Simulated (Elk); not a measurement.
**Does SrFeO3 carry moments in Elk?**

Wanted: the moments of SrFeO3 and the energy gained by spin polarisation.

Calculated with Elk 11.2.3 (patched build); PBE with U = 5.40 eV, J = 0.90 eV on Fe d; all-electron APW+lo, Dirac cores, scalar-relativistic bands.

The experiments to compare with:

“Neutron diffraction study of spin and charge ordering in SrFeO(3-delta)” (2012, arxiv:1207.0921) reports for SrFeO3, cubic perovskite, by single-crystal neutron diffraction (floating-zone crystal annealed at 5 kbar oxygen, 2 K): moment (ordered Fe4+ moment in helical phase I) 2.96 ± 0.012 μB.

This is a report of a sequence of runs, with most program output left out.

## 1. Set-up

It takes space group Pm-3m (No. 221, cubic). Conventional cell: a = 3.829 Å, b = 3.829 Å, c = 3.829 Å, α = 90.00°, β = 90.00°, γ = 90.00°. Nearest to Sr lie 12 O at 2.71 Å. Nearest to Fe lie 6 O at 1.91 Å. Nearest to O lie 2 Fe at 1.91 Å and 4 Sr at 2.71 Å. Farther neighbours and most contacts between anions are not listed.

The cell comes from a database of computed structures and need not be the stable phase.

## 2. Order 1, typed as ferro +

The parallel start comes first: it fits the smallest cell, keeps the most symmetry and shows whether parallel moments form. A Hubbard U of customary size acts on the open shell; it was not fitted to this crystal.

The last three numbers of an atom's line are a seed field in its sphere. It points against the wanted moment and shrinks by the factor reducebf each loop.

Contents of elk.in:

```
tasks
  0

xctype
  20

reducebf
  0.6

epsengy
  1e-05

maxscl
  100

rgkmax
  7.0

nempty
  12

swidth
  0.003

lmaxi
  3

spinpol
  .true.

sppath
  './'

avec
  7.23540945153 0.00000000000 0.00000000000
  0.00000000000 7.23540945153 0.00000000000
  0.00000000000 0.00000000000 7.23540945153

atoms
  3
  'Sr.in'
  1
  0.0000000000 0.0000000000 0.0000000000   0.000000 0.000000 0.000000
  'Fe.in'
  1
  0.5000000000 0.5000000000 0.5000000000   0.000000 0.000000 -0.600000
  'O.in'
  3
  0.0000000000 0.5000000000 0.5000000000   0.000000 0.000000 0.000000
  0.5000000000 0.0000000000 0.5000000000   0.000000 0.000000 0.000000
  0.5000000000 0.5000000000 0.0000000000   0.000000 0.000000 0.000000

ngridk
  6 6 6

dft+u
  1 1
  2 2 0.198446 0.033074
```

Run with:

```
$ OMP_NUM_THREADS=2 elk
```

Run time: 5.6 min. Hardware: 2 threads of Arm Neoverse V1, shared host; peak memory 0.25 GiB; 11 min of CPU time.

Spin moment in the muffin-tin sphere by atom:

| atom | spin moment in the muffin-tin sphere (μB) |
| --- | --- |
| Sr1 | 0.01 |
| Fe2 | 3.70 |
| O3 | 0.07 |
| O4 | 0.07 |
| O5 | 0.07 |

Numbers from this step:

- density of states at the Fermi level: 0.5632 states/eV/cell
- moment between the spheres: 0.1447 μB
- magnetization: 4.070 μB
- final state: ferromagnetic

After 24 cycles the largest moment stands at 3.70 μB.

## 3. Run 2 (no spin polarisation)

A run without seeds gives the energy of the state without moments.

elk.in, as its differences from that of step 2:

```diff
@@ -5,5 +5,2 @@
   20
-
-reducebf
-  0.6
 
@@ -27,5 +24,2 @@
 
-spinpol
-  .true.
-
 sppath
@@ -45,3 +39,3 @@
   1
-  0.5000000000 0.5000000000 0.5000000000   0.000000 0.000000 -0.600000
+  0.5000000000 0.5000000000 0.5000000000   0.000000 0.000000 0.000000
   'O.in'
```

Run with:

```
$ OMP_NUM_THREADS=2 elk
```

Run time: 2.3 min. Hardware: 2 threads; peak memory 0.21 GiB.

Numbers from this step:

```yaml
density_of_states_at_the_fermi_level: 8.839 states/eV/cell
final_state: non-magnetic (no spin polarisation)
```

It lies 2621 meV a seeded atom over the first start.

## 4. The states side by side

These are free energies at a smearing of 0.0816 eV, so its entropy term is in the differences. They are divided by the number of seeded atoms, so that cells of unlike size compare.

Orders:

| start | final state | typed order kept | energy over the lowest (meV a seeded atom) | largest sphere moment (μB) | net moment (μB a primitive cell) | DOS at the Fermi level (states/eV a primitive cell) | mesh matched | CPU time (s) |
| --- | --- | --- | --- | --- | --- | --- | --- | --- |
| ferro + | ferromagnetic | yes | 0 | 3.696 | 4.07 | 0.5632 | yes | 654.1 |
| no spin polarisation | non-magnetic | - | 2621 | 0 | 0 | 8.839 | yes | 271 |

## 5. The lowest state with spin–orbit coupling

Orbital moments arise only with spin–orbit coupling, and measured moments hold them.

The run goes on from the saved lowest state, with the moments along the z axis of the cell.

elk.in, as its differences from that of step 3:

```diff
@@ -1,3 +1,4 @@
 tasks
-  0
+  1
+  15
 
@@ -5,2 +6,5 @@
   20
+
+reducebf
+  0.6
 
@@ -24,2 +28,11 @@
 
+spinpol
+  .true.
+
+spinorb
+  .true.
+
+cmagz
+  .true.
+
 sppath
@@ -39,3 +52,3 @@
   1
-  0.5000000000 0.5000000000 0.5000000000   0.000000 0.000000 0.000000
+  0.5000000000 0.5000000000 0.5000000000   0.000000 0.000000 -0.000600
   'O.in'
```

Run with:

```
$ OMP_NUM_THREADS=2 elk
```

Wall time 13 min (2 threads); peak memory 0.27 GiB; 25 min of CPU time.

Spin moment in the muffin-tin sphere by atom:

| atom | spin moment in the muffin-tin sphere (μB) |
| --- | --- |
| Sr1 | 0.01 |
| Fe2 | 3.69 |
| O3 | 0.07 |
| O4 | 0.07 |
| O5 | 0.07 |

Numbers from this step:

```yaml
density_of_states_at_the_fermi_level: 0.5641 states/eV/cell
moment_between_the_spheres: 0.1447 μB
magnetization: 4.067 μB
final_state: ferromagnetic
```

Orbital moment <L> in the sphere by atom:

| atom | x (μB) | y (μB) | z (μB) | size |
| --- | --- | --- | --- | --- |
| Sr1 | 0.0000 | 0.0000 | 0.0001 | 0.0001 |
| Fe2 | 0.0000 | 0.0000 | 0.0105 | 0.0105 |
| O3 | 0.0000 | 0.0000 | 0.0026 | 0.0026 |
| O4 | 0.0000 | 0.0000 | 0.0026 | 0.0026 |
| O5 | 0.0000 | 0.0000 | -0.0006 | 0.0006 |

## 6. Results

```json
{"lower run": "with moments", "largest site moment": "3.70 μB", "run without spin seeds, over the lowest": "2621 meV a seeded atom", "with spin–orbit coupling: largest spin moment and its orbital moment": "3.69 and 0.0105 μB"}
```

What this shows: The crystal holds moments, up to 3.70 μB, and gains 2621 meV a seeded atom by them. Under a U a spinless open shell is left with part-filled orbitals, which the U penalises, so its energy is no clean measure of what the moments gain. The orbital moment is almost quenched. No antiferromagnetic order was tried, so the session says nothing on how the moments order. Computed site moments are spin alone, inside the muffin-tin sphere; measured ones also hold the orbital part and what lies outside the sphere, and fluctuations can lower them. With a GGA and lmaxo under 10 this build's totals carry angular errors that reach some ten meV an atom in oxides, so smaller differences are in doubt. Under a U a part-filled d shell can order its orbitals; no such lower state was searched for, and the cell's symmetry can forbid it.

Computed beside measured:

| quantity | measured | PBE with U = 5.40 eV, J = 0.90 eV on Fe d |
| --- | --- | --- |
| moment (Fe) (μB) | 2.96 | 3.70 (+24.9 %) |

Measured values from arxiv:1207.0921 (2012).

Verdict: The moment is off by +24.9 %. No cell relaxation is part of this session.

[Logs and program files are shortened in this print: banners, set-up blocks, solver, clock and traceback lines can be left out without a mark of their own.]

[Logs are printed without paths, hosts, clocks, repeated set-up lines and the standing remarks that a program may print on its own settings, such as how far it seeks lower states.]

[Hosts, paths, dates, database ids (printed as entryN), source tags and the programs' standing remarks are cut or masked in the printed files.]

[Where a cell is said to come from a database of computed structures, the database is the Materials Project.]
